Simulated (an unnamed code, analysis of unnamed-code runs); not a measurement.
# LaBr3 (P6_3/m), nudged elastic band: V_Br hop (3.6 Å) (q = +1), part 2 of 5

How high is the barrier when Br changes place in LaBr3 (P6_3/m)? The case: V_Br hop (3.6 Å), charge +1, in a cell of 72 host atoms with 1 Br taken out.

unnamed code; plane-wave PAW DFT, PBEsol; nudged elastic band between two relaxed defect structures at fixed charge in a uniform background.

So far: The starting structure; Relaxation of the start point, charge +1.

### Step 3. Relaxation of the end point, charge +1

Level of this step: plane-wave PAW DFT, PBEsol; relaxation of all atoms of a defect supercell at fixed charge in a uniform background (unnamed code).

The end point is relaxed in the same cell and settings, so that the two energies compare. Atoms more than 3.2 Å from the middle of the hop start where the first relaxation left them, the nearer ones on or close to their ideal places, with small random displacements.

The input, qp1.end/input.yaml:

```yaml
crystal:
  lattice:
    - [11.9114944, 6.87710455, 0.0]
    - [-11.91149445, 6.87710447, 0.0]
    - [0.0, 0.0, 13.31769232]
  atoms:
    - { symbol: La, position: [-0.00138058, 0.33323709, 0.24942388] }
    - { symbol: La, position: [0.33288665, -0.00293173, 0.25018332] }
    - { symbol: La, position: [0.66666667, 0.66666667, 0.25] }
[... 5 atom lines left out ...]
    - { symbol: Br, position: [0.7752339, 0.93287504, 0.24751354] }
[... 8 atom lines left out ...]
    - { symbol: Br, position: [0.81630078, 0.56022018, 0.25164656] }
[... 1 atom line left out ...]
    - { symbol: Br, position: [0.40460396, 0.50921503, 0.25] }
[... 6 atom lines left out ...]
    - { symbol: La, position: [0.66666667, 0.66666667, 0.58333333] }
[... 1 atom line left out ...]
    - { symbol: La, position: [0.31134376, 0.31227166, 0.41670215] }
[... 2 atom lines left out ...]
    - { symbol: Br, position: [0.43731889, 0.2606125, 0.5762646] }
    - { symbol: Br, position: [0.77526248, 0.93291011, 0.58586951] }
[... 2 atom lines left out ...]
    - { symbol: Br, position: [0.84254837, 0.77127774, 0.41666667] }
[... 1 atom line left out ...]
    - { symbol: Br, position: [0.595649, 0.491103, 0.416667] }
[... 3 atom lines left out ...]
    - { symbol: Br, position: [0.81641896, 0.56031077, 0.58174966] }
[... 1 atom line left out ...]
    - { symbol: Br, position: [0.40460396, 0.50921503, 0.58333333] }
[... 26 atom lines left out ...]
    - { symbol: Br, position: [0.92876219, 0.15980929, 0.75229889] }
total_charge: 1
basis:
  ecutwfc: 420
  xc_grid: 2
hamiltonian:
  xc: pbesol
kpoints:
  mp_grid: { grid: [1, 1, 1], shift: [0.25, 0.25, 0.25] }
scf:
  occupations: { method: fixed }
  max_iter: 100
output:
  forces: true
relax:
  f_tol: 0.02
  max_steps: 70
  random_displacement: { amplitude: 0.01, seed: 2523 }
```

Run with:

```sh
dft run input.yaml --threads 4 --pin off --max-ram 14131MiB --backend cpu --events-out ev --progress --plain --runs-dir out
```

Numbers of over 12 decimals in the logs are rounded to 6 here.

Output:

```text
[...]
Crystal: 71 atoms, lattice volume = 2181.880 Å³
Basis set: ecut = 420 eV, 42573 PW (Γ), exchange–correlation on 192×192×180 points (8 copies of the dense FFT grid, shifted against one another)
Bands: 355, of which v1, the nominal top of the filled ones, is band 284 counted from 1 (283 counted from 0)
Symmetry: 1 space group operations
k-points: 1
[...]
SCF iter   1: F=—  HF=-256086.108352 eV  |F-HF|=—  |Δ(HF+E_count)|=         —  Δρ=3.67e-3  dr2=4.81e-1  ethr=1.77e-3  ⟨swp⟩=8.0  Hψ=1356  notcnv=0  defer=63
[...]
SCF iter   7: F=-256086.117675 eV  HF=-256086.117672 eV  |F-HF|=2.62e-6  |Δ(HF+E_count)|=   3.45e-5  Δρ=5.65e-6  dr2=1.51e-6  ethr=1.76e-9  ⟨swp⟩=4.0  Hψ=1090  notcnv=0
SCF 1 converged in 7 iterations: F = -256086.117675 eV  dr2 = 1.51e-6
[...]
F+E_penalty+E_count = -256086.93950495 eV   max|allowed force component| = 1.477e-2 eV/Å
  atoms:
    - { symbol: La, position: [0.001362, 0.334441, 0.249375] }
    - { symbol: La, position: [0.330978, 0.000206, 0.250233] }
    - { symbol: La, position: [0.670943, 0.658519, 0.240136] }
    [... 5 atoms left out ...]
    - { symbol: Br, position: [0.751085, 0.913695, 0.265100] }
    [... 8 atoms left out ...]
    - { symbol: Br, position: [0.824550, 0.558325, 0.247440] }
    [... 1 atom left out ...]
    - { symbol: Br, position: [0.410759, 0.517070, 0.251683] }
    [... 6 atoms left out ...]
    - { symbol: La, position: [0.670905, 0.658434, 0.593167] }
    [... 1 atom left out ...]
    - { symbol: La, position: [0.332614, 0.334675, 0.416663] }
    [... 6 atoms left out ...]
    - { symbol: Br, position: [0.833389, 0.763593, 0.416633] }
    [... 1 atom left out ...]
    - { symbol: Br, position: [0.594462, 0.496879, 0.416637] }
    [... 3 atoms left out ...]
    - { symbol: Br, position: [0.824566, 0.558319, 0.585840] }
    [... 1 atom left out ...]
    - { symbol: Br, position: [0.410755, 0.517059, 0.581647] }
    [... 27 atoms left out ...]
[key lines of the parts left out:]
SCF converged after 7 iterations
Free energy (F): -256086.939505 eV
Fermi energy:    4.579131 eV
```

The job ended after 2.1 min (4 threads of Arm Neoverse V2, shared host; peak memory 3.8 GiB; 8.2 min of CPU time).

Step by step:

| step | energy less that of the first step (eV) | largest force component (eV/Å) |
| --- | --- | --- |
| 1 | 0.0000 | 0.9108 |
| 2 | -0.5773 | 0.5235 |
| 3 | -0.8121 | 0.0542 |
| 4 | -0.8218 | 0.0148 |

The atoms that moved most (Å, from the sites as typed, ahead of the random displacement):

| atom | dx | dy | dz | length |
| --- | --- | --- | --- | --- |
| Br33 | -0.061 | -0.299 | -0.235 | 0.385 |
| Br9 | -0.061 | -0.298 | 0.235 | 0.384 |
| La29 | -0.015 | 0.300 | 0.000 | 0.301 |
| La30 | -0.245 | 0.145 | 0.000 | 0.285 |
| La27 | 0.147 | -0.027 | 0.131 | 0.199 |
| La3 | 0.147 | -0.027 | -0.131 | 0.198 |
| Br35 | -0.139 | 0.072 | 0.000 | 0.156 |
| Br18 | 0.119 | 0.044 | -0.055 | 0.139 |

Neighbours of Br38 at the end:

| atom | distance (Å) |
| --- | --- |
| La27 | 3.039 |
| La3 | 3.039 |
| La29 | 3.149 |
| Br20 | 3.463 |
| Br44 | 3.463 |
| Br36 | 3.493 |
| Br32 | 3.593 |
| Br8 | 3.593 |
| Br18 | 3.624 |
| Br42 | 3.624 |

Numbers from this step:

| Quantity | Value |
| --- | --- |
| free energy | -256086.9395 eV |
| r.m.s. move of the farther half of the atoms | 0.04711 Å |
| largest move from the ideal geometry of this structure, a common shift of the far atoms taken out | 0.3217 Å |

The relaxation gained 0.822 eV and ended with a largest force component of 0.015 eV/Å. The end lies within 1 meV of the start.

[end of part 2 of 5]

[Logs are printed without paths, hosts, clocks, repeated set-up lines and the standing remarks that a program may print on its own settings, such as how far it seeks lower states.]

[Hosts, paths, dates, database ids (printed as entryN), source tags and the programs' standing remarks are cut or masked in the printed files.]
